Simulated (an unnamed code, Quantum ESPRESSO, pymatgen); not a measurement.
**Cr2CoO4 (Cochromite): PBEsol with and without corrections, against experiment**

The experiment: a structure determination of Cr2CoO4 (Cochromite) (doi:10.1016/S0277-5387(00)84438-1, 1986; from the Crystallography Open Database) gives coordinates of symmetry Fd-3m and, in the standard setting, a = 8.3346 Å; the temperature isn't stated. No second independent entry passed a screen for date, conditions and known doubts. An edge of 8.334 Å at 298 K is reported in arxiv:1612.05283. The calculations give a static lattice, without the thermal and zero-point expansion that the measured cell holds, so a cell somewhat smaller than measured can be the better one. Measured, Cr2CoO4 (Cochromite) is ferro- or ferrimagnetic below 94 K (arxiv:cond-mat/0603307), and the spin runs start from parallel moments. How near does each level of theory come, and at what cost?

Main program and level: unnamed code; plane-wave DFT, scalar-relativistic, without spin-orbit coupling; levels PBEsol, PBEsol+U, LDA and PBEsol-D3(BJ), program as each step says.

This is a report of a sequence of runs, with most program output left out.

In doubt: warnings of the run leave room for a lower electronic state (step 4), so energies may not be the lowest and differences between runs may mislead.

**1. Starting point**

It takes space group Fd-3m (No. 227, cubic). The conventional cell has a = 8.335 Å, b = 8.335 Å, c = 8.335 Å, α = 90.00°, β = 90.00°, γ = 90.00°. Nearest to Cr lie 6 O at 2.00 Å. Nearest to Co lie 4 O at 1.96 Å. O has 1 Co at 1.96 Å and 3 Cr at 2.00 Å nearest. Farther neighbours and most contacts between anions are not listed.

**2. PBEsol, the base run**

PBEsol is the base level; it sets the cell against which the other runs are read. The cutoff is 420 eV.

The input, input.yaml:

```yaml
crystal:
  lattice:
    - [0.0, 4.1673, 4.1673]
    - [4.1673, 0.0, 4.1673]
    - [4.1673, 4.1673, 0.0]
  atoms:
    - { symbol: Cr, position: [0.125, 0.125, 0.125], spin: 3.0 }
    - { symbol: Cr, position: [0.625, 0.125, 0.125], spin: 3.0 }
    - { symbol: Cr, position: [0.125, 0.125, 0.625], spin: 3.0 }
    - { symbol: Cr, position: [0.125, 0.625, 0.125], spin: 3.0 }
    - { symbol: Co, position: [0.75, 0.75, 0.75], spin: 2.0 }
    - { symbol: Co, position: [0.5, 0.5, 0.5], spin: 2.0 }
    - { symbol: O, position: [0.886, 0.886, 0.886] }
    - { symbol: O, position: [0.908, 0.364, 0.364] }
    - { symbol: O, position: [0.886, 0.886, 0.342] }
    - { symbol: O, position: [0.364, 0.908, 0.364] }
    - { symbol: O, position: [0.342, 0.886, 0.886] }
    - { symbol: O, position: [0.364, 0.364, 0.364] }
    - { symbol: O, position: [0.886, 0.342, 0.886] }
    - { symbol: O, position: [0.364, 0.364, 0.908] }
magnetization:
  spin_polarized: true
kpoints:
  mp_grid: { grid: [6, 6, 6] }
scf:
  occupations: { method: fermi_dirac, width: 0.05 }
hamiltonian:
  xc: pbesol
  pseudopotentials: { kind: paw }
relax:
  f_tol: 0.01
  max_steps: 60
  cell: { stress_tol: 0.02 }
output:
  forces: true
  stress: true
  write_density: true
  write_potential: true
  elf: true
  volumetric_format: npy
```

On the command line:

```sh
dft run input.yaml --threads 4 --pin off --max-ram 8192MiB --backend cpu --events-out ev --progress --plain --runs-dir out
```

Wall time 94 s (4 threads of Arm Neoverse V2, shared host); peak memory 0.98 GiB; 6 min of CPU time.

The PAW files were generated with PBE; the program regenerates their frozen core and local potential for this functional.

The steps of the relaxation:

```
step  energy less that of the first step (eV)  largest force component (eV/Å)  pressure (GPa)  volume (Å³)
   1                                   0.0000                          0.1114           -7.28       144.74
   2                                  -0.1122                          0.0358           -3.20       141.82
   3                                  -0.1453                          0.0096            0.17       139.57
   4                                  -0.1449                          0.0020            0.00       139.67
  5*                                  -0.1234                          0.0021           -0.27       139.67
   6                                  -0.1246                          0.0002            0.00       139.48
  7*                                  -0.1242                          0.0002           -0.01       139.48
```

Relaxation steps marked * repeat the geometry before them on a plane-wave basis chosen anew for their cell, so energy and pressure can jump there.

The run keeps the 48 symmetry operations that it works with, so distortions that break them were not tested.

```
conventional cell, symmetrised  before  after  change
                         a (Å)   8.335  8.232  -1.2 %
                         b (Å)   8.335  8.232  -1.2 %
                         c (Å)   8.335  8.232  -1.2 %
              volume (Å³/atom)   10.34   9.96  -3.6 %
```

Final coordinates:

```
Cr Co O
1.0
     0.00000    4.11614    4.11614
     4.11614    0.00000    4.11614
     4.11614    4.11614    0.00000
Cr Co O
4 2 8
Direct
  0.12500 0.12500 0.12500
  0.62500 0.12500 0.12500
  0.12500 0.12500 0.62500
  0.12500 0.62500 0.12500
  0.75000 0.75000 0.75000
  0.50000 0.50000 0.50000
  0.88598 0.88598 0.88598
  0.90795 0.36402 0.36402
  0.88598 0.88598 0.34205
  0.36402 0.90795 0.36402
  0.34205 0.88598 0.88598
  0.36402 0.36402 0.36402
  0.88598 0.34205 0.88598
  0.36402 0.36402 0.90795
```

Conventional cell: a = 8.2323 Å (-1.23 %); volume 9.963 Å³ an atom; total moment 6.00 μB a primitive cell.

PBEsol: volume error -3.6 %.

Spin density in the ac plane at fractional y = 0.342, with atoms of O within 0.2 Å of it.

Ten even steps from '0' (-0.32 e/Å³) to '9' (0.12 e/Å³), each cell a mean:
```
7887655678877667
7777765677777556
6777766677777656
7777777777777777
7777777667777777
8877777535777778
9987777501577778
9987777620367777
7887666765567666
6777655677777655
6677655677777665
6677766677777776
7777777777777777
8877777888777778
9987667899877778
9987666799877677
```
Columns run along a (5.8 Å), rows up along c (5.8 Å). Atoms in or near the plane, at fractional coordinates: O at (0.91, 0.36), O at (0.36, 0.36), O at (0.89, 0.89), O at (0.36, 0.91).

Valence density in the ac plane at fractional y = 0.342, with atoms of O within 0.2 Å of it. It is the smooth field of the valence electrons, not physical close to the nuclei.

Values in e/Å³, 16 rows by 16 columns, each cell a mean:
```
0.5 0.2 0.3 0.6 2.5 5.6 5.4 2.1 0.5 0.2 0.2 0.5 1.9 4.4 4.4 1.8
1.0 0.3 0.2 0.3 1.4 4.4 6.3 3.8 0.9 0.3 0.2 0.3 1.4 4.8 6.9 4.4
1.5 0.4 0.1 0.1 0.4 1.5 3.2 2.8 1.0 0.3 0.1 0.2 0.5 2.2 4.8 4.4
1.0 0.4 0.1 0.1 0.1 0.4 0.8 1.0 0.6 0.3 0.1 0.1 0.2 0.5 1.4 1.9
0.5 0.3 0.1 0.1 0.1 0.1 0.3 0.4 0.4 0.2 0.1 0.1 0.1 0.2 0.3 0.5
0.3 0.2 0.1 0.1 0.1 0.1 0.3 0.5 0.6 0.5 0.2 0.1 0.1 0.1 0.2 0.2
0.3 0.3 0.2 0.2 0.3 0.3 0.3 0.6 1.1 1.0 0.5 0.2 0.3 0.3 0.3 0.2
0.3 0.3 0.3 0.5 0.9 1.0 0.6 0.5 0.9 1.1 0.6 0.4 0.6 1.0 0.9 0.5
0.6 0.3 0.3 0.7 2.2 3.8 2.7 0.9 0.5 0.6 0.5 0.4 1.0 2.8 3.8 2.1
1.7 0.5 0.3 0.6 2.2 5.7 6.1 2.7 0.6 0.3 0.3 0.3 0.8 3.2 6.3 5.4
2.6 0.7 0.3 0.3 1.0 3.5 5.7 3.8 1.0 0.3 0.1 0.1 0.4 1.5 4.4 5.6
1.8 0.7 0.3 0.2 0.4 1.0 2.2 2.2 0.9 0.3 0.1 0.1 0.1 0.4 1.4 2.5
0.7 0.4 0.2 0.2 0.2 0.3 0.6 0.7 0.5 0.2 0.1 0.1 0.1 0.1 0.3 0.6
0.3 0.3 0.2 0.2 0.3 0.3 0.3 0.3 0.3 0.2 0.1 0.1 0.1 0.1 0.2 0.3
0.3 0.3 0.3 0.4 0.7 0.7 0.5 0.3 0.3 0.3 0.2 0.3 0.4 0.4 0.3 0.2
0.3 0.3 0.3 0.7 1.8 2.6 1.7 0.6 0.3 0.3 0.3 0.5 1.0 1.5 1.0 0.5
```
Columns run along a (5.8 Å), rows up along c (5.8 Å). Atoms in or near the plane, at fractional coordinates: O at (0.91, 0.36), O at (0.36, 0.36), O at (0.89, 0.89), O at (0.36, 0.91).

**3. PBEsol+U (Co 3.3 eV) (Cr 3.5 eV)**

A Hubbard U localises the open shell, which usually raises moments and volume.

input.yaml: that of step 2 with these lines changed.

```diff
@@ -29,2 +29,5 @@
   pseudopotentials: { kind: paw }
+  hubbard:
+    - { species: Co, l: d, u_eff: 3.3 }
+    - { species: Cr, l: d, u_eff: 3.5 }
 relax:
@@ -36,5 +39 @@
   stress: true
-  write_density: true
-  write_potential: true
-  elf: true
-  volumetric_format: npy
```

The job ended after 99 s (4 threads; peak memory 1.9 GiB; 6.1 min of CPU time).

Conventional cell: a = 8.3330 Å (-0.02 %); volume 10.333 Å³ an atom; total moment 6.00 μB a primitive cell.

PBEsol+U (Co 3.3 eV) (Cr 3.5 eV): volume error -0.1 %, against -3.6 % for PBEsol; the edges move by 1.22 % at most.

**4. LDA**

LDA binds too strongly as a rule, so it should give a small cell.

input.yaml: that of step 3 with these lines changed.

```diff
@@ -27,7 +27,4 @@
 hamiltonian:
-  xc: pbesol
+  xc: lda
   pseudopotentials: { kind: paw }
-  hubbard:
-    - { species: Co, l: d, u_eff: 3.3 }
-    - { species: Cr, l: d, u_eff: 3.5 }
 relax:
```

Run time: 97 s. Hardware: 4 threads; peak memory 0.97 GiB.

Conventional cell: a = 8.1204 Å (-2.57 %); volume 9.562 Å³ an atom; total moment 5.95 μB a primitive cell.

LDA: volume error -7.5 %, against -3.6 % for PBEsol; the final pressure is -0.02 GPa.

The run may have ended on a magnetic or orbital state above the lowest, so it is left out of the comparison.

**5. PBEsol (QE, GBRV)**

PBEsol is run once more in Quantum ESPRESSO, as an independent check.

The input, pw.in:

```
&control
  calculation = 'vc-relax'
  pseudo_dir = './'
  outdir = './tmp'
  disk_io = 'none'
  tstress = .true.
  tprnfor = .true.
  forc_conv_thr = 3.89e-04
  etot_conv_thr = 1.0e-4
  nstep = 60
/
&system
  ibrav = 0
  nat = 14
  ntyp = 3
  ecutwfc = 40
  ecutrho = 240
  occupations = 'smearing'
  smearing = 'fd'
  degauss = 0.00367
  nspin = 2
  starting_magnetization(1) = 0.60
  starting_magnetization(2) = 0.40
/
&electrons
  conv_thr = 7.0e-08
  mixing_beta = 0.4
  electron_maxstep = 120
/
&ions
/
&cell
  press_conv_thr = 0.15
/
ATOMIC_SPECIES
  Cr 51.996 cr_pbesol_v1.5.uspp.F.UPF
  Co 58.933 co_pbesol_v1.2.uspp.F.UPF
  O 15.999 o_pbesol_v1.2.uspp.F.UPF
CELL_PARAMETERS angstrom
  0.00000000 4.16730000 4.16730000
  4.16730000 0.00000000 4.16730000
  4.16730000 4.16730000 0.00000000
ATOMIC_POSITIONS crystal
  Cr 0.12500000 0.12500000 0.12500000
  Cr 0.62500000 0.12500000 0.12500000
  Cr 0.12500000 0.12500000 0.62500000
  Cr 0.12500000 0.62500000 0.12500000
  Co 0.75000000 0.75000000 0.75000000
  Co 0.50000000 0.50000000 0.50000000
  O 0.88600000 0.88600000 0.88600000
  O 0.90800000 0.36400000 0.36400000
  O 0.88600000 0.88600000 0.34200000
  O 0.36400000 0.90800000 0.36400000
  O 0.34200000 0.88600000 0.88600000
  O 0.36400000 0.36400000 0.36400000
  O 0.88600000 0.34200000 0.88600000
  O 0.36400000 0.36400000 0.90800000
K_POINTS automatic
  6 6 6 0 0 0
```

On the command line:

```sh
OMP_NUM_THREADS=1 mpirun -n 4 pw.x -nk 4 -in pw.in > pw.x.log
```

Conventional cell: a = 8.2884 Å (-0.55 %); volume 10.168 Å³ an atom; total moment 11.51 μB a primitive cell.

PBEsol (QE, GBRV): volume error -1.7 %, against -3.6 % for PBEsol; the final pressure is -7.34 GPa.

The last SCF ended with another moment than the walk before it, so cell and pressure belong to different states; the run is left out of the comparison.

**6. PBEsol-D3(BJ)**

A dispersion term is added to PBEsol, to see how much it pulls the cell in.

input.yaml: that of step 4 with these lines changed.

```diff
@@ -27,4 +27,5 @@
 hamiltonian:
-  xc: lda
+  xc: pbesol
   pseudopotentials: { kind: paw }
+  dispersion: d3bj
 relax:
```

On the command line:

```sh
dft run input.yaml --threads 4 --pin off --max-ram 8192MiB --backend cpu --events-out ev --progress --plain --runs-dir out
```

The job ended after 87 s (4 threads; peak memory 0.98 GiB; 5.5 min of CPU time).

Conventional cell: a = 8.1916 Å (-1.72 %); volume 9.816 Å³ an atom; total moment 6.00 μB a primitive cell.

PBEsol-D3(BJ): volume error -5.1 %, against -3.6 % for PBEsol; the edges move by 0.49 % at most.

**7. Side by side**

```
                             run  Δa (%)  ΔV (%)  largest atom shift from the start (Å)  wall time
                          PBEsol   -1.23    -3.6                                  0.000       94 s
PBEsol+U (Co 3.3 eV) (Cr 3.5 eV)   -0.02    -0.1                                  0.010       99 s
                   PBEsol-D3(BJ)   -1.72    -5.1                                  0.004       87 s
```

Shifts are changes of fractional coordinates times the final cell. The unnamed code times are on 4 threads of Arm Neoverse V2, shared host.

**8. Outcome**

* measured volume: 10.339 Å³ an atom
* range over the levels shown, base settings: -5.1 to -0.1 %
* a, PBEsol+U (Co 3.3 eV) (Cr 3.5 eV): 8.3330 Å (measured 8.3346 Å)

**Reading.** Among the levels shown here at base settings, nearest the measured volume is PBEsol+U (Co 3.3 eV) (Cr 3.5 eV) (-0.1 %) and furthest PBEsol-D3(BJ) (-5.1 %). Thermal and zero-point motion add to the measured volume, from a few tenths of a percent in stiff or open networks to a few percent in soft salts, soft metals and crystals of the lightest elements, and a static lattice lacks it, so the fair target lies somewhat below the measured value, by an amount that wasn't calculated. The order among levels that lie close together is therefore not settled, and convergence was looked at for the base level at most. Dispersion changes the volume by -1.4 points in PBEsol-D3(BJ). The U moves the volume by +3.6 points, the total moment from 6.00 to 6.00 μB and the absolute one from 16.52 to 18.14 μB; what a given U does depends on the projectors. Measured, Cr2CoO4 (Cochromite) is ferro- or ferrimagnetic below 94 K (arxiv:cond-mat/0603307), so the room-temperature cell is that of the paramagnetic state. A ferromagnetic start can stand for the ordered state, though other arrangements of the moments weren't tried, and the measured cell holds disordered moments. No denser mesh or higher cutoff was run at the base level, so convergence in that isn't shown. Among the unnamed-code levels shown, wall times run from 87 s (PBEsol-D3(BJ)) to 99 s (PBEsol+U (Co 3.3 eV) (Cr 3.5 eV)); they depend on the number of relaxation steps and on a shared host as well as on the functional. The series held 2 more runs that this account leaves out. A further level at base settings is among them, so «nearest», «furthest» and the ranges hold for the levels shown alone.

[Logs are printed without paths, hosts, clocks, repeated set-up lines and the standing remarks that a program may print on its own settings, such as how far it seeks lower states.]

[Hosts, paths, dates, database ids (printed as entryN), source tags and the programs' standing remarks are cut or masked in the printed files.]

[Quantum ESPRESSO's closing line is left out.]

[This study's Quantum ESPRESSO runs used version 7.5.]
